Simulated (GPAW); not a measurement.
# Cost against accuracy in the optics of SnO2 (Cassiterite), part 2 of 2

Settings are changed, step by step, from a base run on SnO2 (Cassiterite).

GPAW 26.7.0; DFT, PBE, plane-wave PAW (GPAW data sets), scalar-relativistic, RPA, optical limit.

So far. Step 6 (Scissors of 0.75 eV): ε∞ goes from 4.23 to 3.94, at about the same cost with the bands' step included (this step alone took 67 s, against 67 s).

### 7. Scissors of 1 eV (continued)

The runs together, line E ∥ x. Im ε, E ∥ x against photon energy; read off at these points:

| photon energy (eV) | base run | scissors of 1 eV |
| --- | --- | --- |
| 0.000 | 0 | 0 |
| 0.250 | 0.00568 | 0.00286 |
| 0.500 | 0.0118 | 0.00580 |
| 0.750 | 0.0189 | 0.00894 |
| 1.000 | 0.0280 | 0.0124 |
| 1.250 | 0.0413 | 0.0164 |
| 1.500 | 0.0651 | 0.0211 |
| 1.750 | 0.130 | 0.0271 |
| 2.000 | 0.506 | 0.0354 |
| 2.250 | 0.370 | 0.0479 |
| 2.500 | 0.721 | 0.0710 |
| 2.750 | 0.954 | 0.135 |
| 3.000 | 1.33 | 0.511 |
| 3.250 | 1.11 | 0.377 |
| 3.500 | 1.02 | 0.728 |
| 3.750 | 1.07 | 0.952 |
| 4.000 | 1.34 | 1.34 |
| 4.250 | 1.51 | 1.11 |
| 4.500 | 1.23 | 1.03 |
| 4.750 | 1.25 | 1.07 |
| 4.934 | 1.70 | 1.45 |
| 5.000 | 1.65 | 1.34 |
| 5.250 | 1.35 | 1.51 |
| 5.500 | 1.52 | 1.23 |
| 5.750 | 2.10 | 1.26 |
| 6.000 | 2.56 | 1.65 |
| 6.250 | 2.60 | 1.35 |
| 6.500 | 3.18 | 1.52 |
| 6.750 | 3.83 | 2.10 |
| 6.930 | 4.03 | 2.47 |
| 7.000 | 3.85 | 2.56 |
| 7.250 | 3.59 | 2.60 |
| 7.500 | 2.77 | 3.18 |
| 7.750 | 2.50 | 3.83 |
| 7.907 | 2.32 | 4.03 |
| 8.000 | 2.26 | 3.85 |
| 8.250 | 2.65 | 3.60 |
| 8.500 | 2.41 | 2.78 |
| 8.750 | 2.58 | 2.50 |
| 9.000 | 3.33 | 2.28 |
| 9.088 | 3.37 | 2.41 |
| 9.250 | 3.08 | 2.65 |
| 9.500 | 3.36 | 2.41 |
| 9.750 | 4.53 | 2.58 |
| 9.820 | 4.55 | 2.84 |
| 10.000 | 3.94 | 3.33 |
| 10.250 | 3.23 | 3.08 |
| 10.500 | 3.08 | 3.36 |
| 10.750 | 2.84 | 4.51 |
| 10.808 | 2.88 | 4.57 |
| 11.000 | 2.97 | 3.94 |
| 11.250 | 2.33 | 3.24 |
| 11.500 | 2.47 | 3.09 |
| 11.633 | 2.68 | 2.91 |
| 11.750 | 2.61 | 2.86 |
| 12.000 | 2.14 | 2.98 |
| 12.250 | 2.14 | 2.34 |
| 12.500 | 2.09 | 2.47 |
| 12.750 | 2.18 | 2.61 |
| 13.000 | 2.36 | 2.13 |
| 13.250 | 2.56 | 2.14 |
| 13.500 | 2.67 | 2.10 |
| 13.750 | 2.95 | 2.19 |

ε∞ goes from 4.23 to 3.86, at about the same cost with the bands' step included (this step alone took 67 s, against 67 s).

The most distinct maxima of the Im ε, E ∥ x (base run) lie at 3.06, 6.93 and 9.82 eV, the highest at 9.82 eV. 

### 8. Scissors of 1.5 eV

The gap is opened by hand; the transitions move up and the static response falls.

df.py

```python
from gpaw.response.df import DielectricFunction

df = DielectricFunction('full.gpw', frequencies={'type': 'nonlinear', 'domega0': 0.03, 'omega2': 8},
                        ecut=70,
                        eta=0.12,
                        nbands=66,
                        eshift=1.5,
                        txt='df.txt')
for direction in ['x', 'z']:
    df.get_dielectric_function(xc='RPA', direction=direction, filename=f'df_{direction}.csv')
```

Started as:

```bash
$ OMP_NUM_THREADS=1 python df.py
```

Numbers of over 12 decimals in the logs are rounded to 6 here.

Log:

```text
Using integrator: PointIntegrator
NonLinearFrequencyDescriptor(from 0.000 to 57.539 eV, 483 points)
Nonperiodic BCs:  [False False False]
Using integrator: PointIntegrator
NonLinearFrequencyDescriptor(from 0.000 to 57.539 eV, 483 points)
Nonperiodic BCs:  [False False False]

Calculating chi0 body with:
    Ground state adapter containing:
    Number of spins: 1
    Number of kpoints: 490
    Number of irreducible kpoints: 96
    Number of completely occupied states: 26
    Number of partially occupied states: 26

    Linear response parametrization:
    q_c: [0.0, 0.0, 0.0]
[...]
Calculating chi0 optical extensions with:
    Ground state adapter containing:
    Number of spins: 1
    Number of kpoints: 490
    Number of irreducible kpoints: 96
    Number of completely occupied states: 26
    Number of partially occupied states: 26

    Linear response parametrization:
    Number of frequency points: 483
    Planewave cutoff: 70.0
    Number of bands: 66
    Number of planewaves: 97
    Broadening (eta): 0.12
Integrating chi0 head and wings.

Symmetries of q_c:
    Direct symmetries (Uq -> q): 8
    Indirect symmetries (TUq -> q): 0
In total 8 allowed symmetries.

96 groups of equivalent kpoints. 80.408163% reduction.

Integral kind: spectral function wings
```

Wall time 68 s (1 thread of Arm Neoverse V1, shared host); peak memory 0.49 GiB.

This step gave:

- electronic dielectric constant ε∞, mean over x, y and z (by symmetry where fewer were run): 3.712
- main peak of Im epsilon, first axis: 11.29 eV

The Im ε, E ∥ x has structure finer than the step of the table below, so its rows give means over 0.5 eV, whole bins alone (the curve runs from 0 to 14.0 eV). Peaks (eV: height): base run 3.06: 1.52, 6.93: 4.03, 9.82: 4.55; scissors of 1.5 eV 4.56: 1.51, 8.39: 4.01, 11.25: 4.54.

The runs together, line E ∥ x. The Im ε, E ∥ x by photon energy; means over each step:

| photon energy (eV) | base run | scissors of 1.5 eV |
| --- | --- | --- |
| 0.5 | 0.0120 | 0.00446 |
| 1.0 | 0.0287 | 0.00937 |
| 1.5 | 0.0713 | 0.0154 |
| 2.0 | 0.399 | 0.0237 |
| 2.5 | 0.732 | 0.0381 |
| 3.0 | 1.13 | 0.0791 |
| 3.5 | 1.06 | 0.405 |
| 4.0 | 1.35 | 0.737 |
| 4.5 | 1.25 | 1.13 |
| 5.0 | 1.49 | 1.07 |
| 5.5 | 1.59 | 1.35 |
| 6.0 | 2.48 | 1.25 |
| 6.5 | 3.17 | 1.49 |
| 7.0 | 3.79 | 1.60 |
| 7.5 | 2.90 | 2.48 |
| 8.0 | 2.43 | 3.17 |
| 8.5 | 2.49 | 3.79 |
| 9.0 | 3.14 | 2.91 |
| 9.5 | 3.53 | 2.43 |
| 10.0 | 3.94 | 2.50 |
| 10.5 | 3.06 | 3.14 |
| 11.0 | 2.79 | 3.54 |
| 11.5 | 2.48 | 3.95 |
| 12.0 | 2.23 | 3.07 |
| 12.5 | 2.12 | 2.80 |
| 13.0 | 2.38 | 2.49 |
| 13.5 | 2.71 | 2.24 |

ε∞ goes from 4.23 to 3.71, at about the same cost with the bands' step included (this step alone took 68 s, against 67 s).

### 9. Cost and result

Times include the step that made the bands; memory is that of the last step alone.

Times are for 1 thread of Arm Neoverse V1, shared host. The runs compared:

| no. | run | electronic dielectric constant ε∞, mean over x, y and z (by symmetry where fewer were run) | time | memory (GiB) |
| --- | --- | --- | --- | --- |
| 1 | dielectric function, RPA | 4.228 | 11 min | 0.49 |
| 2 | scissors of 0.25 eV | 4.124 | 11 min | 0.49 |
| 3 | scissors of 0.5 eV | 4.029 | 11 min | 0.49 |
| 4 | scissors of 0.75 eV | 3.941 | 11 min | 0.49 |
| 5 | scissors of 1 eV | 3.859 | 11 min | 0.49 |
| 6 | scissors of 1.5 eV | 3.712 | 11 min | 0.49 |

### 10. Summary of results

- electronic dielectric constant ε∞, mean over x, y and z (by symmetry where fewer were run) (RPA): 4.23

**Reading.** ε∞ moves most in “scissors of 1.5 eV” (-12 %), “scissors of 1 eV” (-9 %) and “scissors of 0.75 eV” (-7 %). On the mesh the gap is 1.29 eV and the least direct gap 1.29 eV. Across the runs of step 9 the electronic dielectric constant ε∞, mean over x, y and z (by symmetry where fewer were run) runs from 3.71 (scissors of 1.5 eV) to 4.23 (dielectric function, RPA). Excitons and phonon-assisted transitions are missing; PBE gaps are as a rule too small, which pulls the onset down and ε∞ up. Spin-orbit coupling is left out although heavy atoms are present. In this version of GPAW the matrix elements of the optical limit are incomplete, which can lower ε − 1 by up to a tenth where first-row anions or d states rule, and shift it by more in d metals. In the base run the sum runs over mesh points 0.20 Å⁻¹ apart with no interpolation, so peaks are partly noise of the mesh; over so small a direct gap single mesh points weigh heavily, so ε∞, n and their changes from run to run can be far off.

[Machine, clock and banner lines and Python warnings are left out of the logs.]

[Logs are printed without paths, hosts, clocks, repeated set-up lines and the standing remarks that a program may print on its own settings, such as how far it seeks lower states.]

[Hosts, paths, dates, database ids (printed as entryN), source tags and the programs' standing remarks are cut or masked in the printed files.]
